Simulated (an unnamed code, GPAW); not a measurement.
# TePtS (model structure): what the settings do to the optical spectrum, part 2 of 2

Aim: to see which settings the spectrum of TePtS (model structure) depends on. The cell was made here by substitution or stacking, whether or not such a phase is known. The cell is first relaxed with the unnamed code.

GPAW 26.7.0; DFT, revPBE, plane-wave PAW (GPAW data sets), scalar-relativistic, RPA, optical limit.

So far. Step 3 (Ground state): There is a gap, 0.99 eV on this mesh (points off the mesh can give less), so no carriers' term is needed.

## 8. Scissors of 1 eV

A scissors shift moves all empty bands up rigidly, as a cheap stand-in for the quasiparticle correction.

File df.py:

```python
from gpaw.response.df import DielectricFunction

df = DielectricFunction('full.gpw', frequencies={'type': 'nonlinear', 'domega0': 0.03, 'omega2': 8},
                        ecut=50,
                        eta=0.05,
                        nbands=53,
                        truncation='2D',
                        eshift=1,
                        txt='df.txt')
for direction in ['x']:
    df.get_polarizability(xc='RPA', direction=direction, filename=f'df_{direction}.csv')
```

On the command line:

```bash
$ OMP_NUM_THREADS=1 python df.py
```

Numbers of over 12 decimals in the logs are rounded to 6 here.

The log of the run:

```text
Using integrator: PointIntegrator
NonLinearFrequencyDescriptor(from 0.000 to 72.933 eV, 510 points)
Nonperiodic BCs:  [False False  True]
Using integrator: PointIntegrator
NonLinearFrequencyDescriptor(from 0.000 to 72.933 eV, 510 points)
Nonperiodic BCs:  [False False  True]

Calculating chi0 body with:
    Ground state adapter containing:
    Number of spins: 1
    Number of kpoints: 576
    Number of irreducible kpoints: 61
    Number of completely occupied states: 14
    Number of partially occupied states: 14

    Linear response parametrization:
    q_c: [0.0, 0.0, 0.0]
[...]
Calculating chi0 optical extensions with:
    Ground state adapter containing:
    Number of spins: 1
    Number of kpoints: 576
    Number of irreducible kpoints: 61
    Number of completely occupied states: 14
    Number of partially occupied states: 14

    Linear response parametrization:
    Number of frequency points: 510
    Planewave cutoff: 50.0
    Number of bands: 53
    Number of planewaves: 189
    Broadening (eta): 0.05
Integrating chi0 head and wings.

Symmetries of q_c:
    Direct symmetries (Uq -> q): 6
    Indirect symmetries (TUq -> q): 6
In total 12 allowed symmetries.

61 groups of equivalent kpoints. 89.409722% reduction.

Integral kind: spectral function wings
```

This step gave:

- static polarisability along x: 5.609 Å

The sum runs over mesh points 0.08 Å⁻¹ apart with no interpolation, so peaks are partly noise of the mesh and static values carry its error.

The absorbance of the free sheet has structure finer than the step of the table below, so its rows give means over 0.5 eV, whole bins alone (the curve runs from 0 to 17.4 eV). Peaks (eV: height): base run 1.66: 11.3, 2.74: 12.9, 2.98: 12.9, 3.59: 8.68, 5.97: 16.5, 6.82: 14.6, 11.10: 9.81; scissors of 1 eV 2.66: 16.9, 3.72: 17.1, 3.98: 16.8, 4.61: 11.0, 6.99: 18.9, 7.79: 16.8, 12.10: 10.6.

The runs together. Table of absorbance of the free sheet by photon energy; means over each step:

```
photon energy (eV)  base run (%)  scissors of 1 eV (%)
               0.5        0.0491               0.00980
               1.0          1.23                0.0467
               1.5          9.05                 0.175
               2.0          9.71                  2.29
               2.5          9.37                  14.3
               3.0          11.1                  14.1
               3.5          7.82                  12.8
               4.0          6.39                  14.5
               4.5          6.64                  10.0
               5.0          5.70                  7.99
               5.5          11.2                  8.09
               6.0          15.2                  6.85
               6.5          12.2                  13.1
               7.0          9.18                  17.4
               7.5          5.75                  13.9
               8.0          4.88                  10.4
               8.5          4.62                  6.51
               9.0          5.85                  5.50
               9.5          6.12                  5.18
              10.0          5.30                  6.50
              10.5          6.89                  6.76
              11.0          8.64                  5.83
              11.5          7.71                  7.53
              12.0          6.83                  9.38
              12.5          6.29                  8.38
              13.0          5.93                  7.40
              13.5          5.25                  6.80
              14.0          4.85                  6.39
              14.5          4.90                  5.66
              15.0          4.78                  5.23
              15.5          4.60                  5.27
              16.0          4.12                  5.13
              16.5          3.79                  4.94
              17.0          3.17                  4.41
```

The static polarisability goes from 7.90 to 5.61 Å.

## 9. Fewer bands

Transitions reach only as high as the empty bands summed, and the bands left out also lower the static response.

df.py: that of step 8 with these lines changed.

```diff
@@ -5,5 +5,4 @@
                         eta=0.05,
-                        nbands=53,
+                        nbands=27,
                         truncation='2D',
-                        eshift=1,
                         txt='df.txt')
```

On the command line:

```bash
$ OMP_NUM_THREADS=1 python df.py
```

The log of the run:

```text
Using integrator: PointIntegrator
NonLinearFrequencyDescriptor(from 0.000 to 63.696 eV, 495 points)
Nonperiodic BCs:  [False False  True]
Using integrator: PointIntegrator
NonLinearFrequencyDescriptor(from 0.000 to 63.696 eV, 495 points)
Nonperiodic BCs:  [False False  True]

Calculating chi0 body with:
    Ground state adapter containing:
    Number of spins: 1
    Number of kpoints: 576
    Number of irreducible kpoints: 61
    Number of completely occupied states: 14
    Number of partially occupied states: 14

    Linear response parametrization:
    q_c: [0.0, 0.0, 0.0]
[...]
Calculating chi0 optical extensions with:
    Ground state adapter containing:
    Number of spins: 1
    Number of kpoints: 576
    Number of irreducible kpoints: 61
    Number of completely occupied states: 14
    Number of partially occupied states: 14

    Linear response parametrization:
    Number of frequency points: 495
    Planewave cutoff: 50.0
    Number of bands: 27
    Number of planewaves: 189
    Broadening (eta): 0.05
Integrating chi0 head and wings.

Symmetries of q_c:
    Direct symmetries (Uq -> q): 6
    Indirect symmetries (TUq -> q): 6
In total 12 allowed symmetries.

61 groups of equivalent kpoints. 89.409722% reduction.

Integral kind: spectral function wings
```

Numbers from this step:

* static polarisability along x: 7.766 Å

The runs together. The absorbance of the free sheet by photon energy; read off at these points:

```
photon energy (eV)  base run (%)  fewer bands (%)
              0.00             0                0
              0.50        0.0403           0.0400
              1.00         0.478            0.474
              1.50          9.64             9.56
              1.66          11.2             11.1
              2.00          9.80             9.74
              2.50          9.70             9.60
              2.74          12.9             12.8
              3.00          12.9             12.9
              3.50          7.56             7.61
              4.00          5.90             5.95
              4.50          6.26             6.31
              5.00          4.36             4.40
              5.50          10.6                -
              6.00          16.3                -
              6.50          10.9                -
              6.82          14.6                -
              7.00          7.96                -
              7.50          6.20                -
              8.00          4.60                -
              8.50          4.73                -
              9.00          6.16                -
              9.50          6.42                -
             10.00          5.17                -
             10.50          7.18                -
             11.00          8.80                -
             11.50          7.21                -
             12.00          6.96                -
             12.50          6.73                -
             13.00          5.73                -
             13.50          5.08                -
             14.00          4.87                -
             14.50          4.95                -
             15.00          4.75                -
             15.50          4.74                -
             16.00          4.04                -
             16.50          3.82                -
             17.00          3.22                -
```

The static polarisability goes from 7.90 to 7.77 Å.

## 10. Result

Missteps, static runs and runs along another axis are left out of this table.

The runs compared:

```csv
no.,run,static polarisability along x (Å)
1,"dielectric function, RPA",7.896
2,scissors of 1 eV,5.609
3,fewer bands,7.766
```

## 11. Outcome

- static polarisability along x: 7.90 Å

In words: The static polarisability, missteps apart, moves most in “scissors of 1 eV” (-29 %) and “fewer bands” (-2 %). On the mesh the gap is 0.91 eV and the least direct gap 1.23 eV, so on this mesh the band edges lie at different points. Across the runs of step 10 the static polarisability along x runs from 5.61 Å (scissors of 1 eV) to 7.90 Å (dielectric function, RPA). Excitons and phonon-assisted transitions are missing; revPBE gaps are as a rule too small, which pulls the onset down and the polarisability up. Spin-orbit coupling is left out although heavy atoms are present. The curves end at 17 eV, about where the summed bands run out. GPAW gives the polarisability directly, with the Coulomb interaction cut off across the sheet. In this version of GPAW the matrix elements of the optical limit are incomplete, which can lower ε − 1 by up to a tenth where first-row anions or d states rule, and shift it by more in d metals. In the base run the sum runs over mesh points 0.08 Å⁻¹ apart with no interpolation, so peaks are partly noise of the mesh; over so small a direct gap single mesh points weigh heavily, so ε∞, n and their changes from run to run can be far off.

[Machine, clock and banner lines and Python warnings are left out of the logs.]

[Logs are printed without paths, hosts, clocks, repeated set-up lines and the standing remarks that a program may print on its own settings, such as how far it seeks lower states.]

[Hosts, paths, dates, database ids (printed as entryN), source tags and the programs' standing remarks are cut or masked in the printed files.]
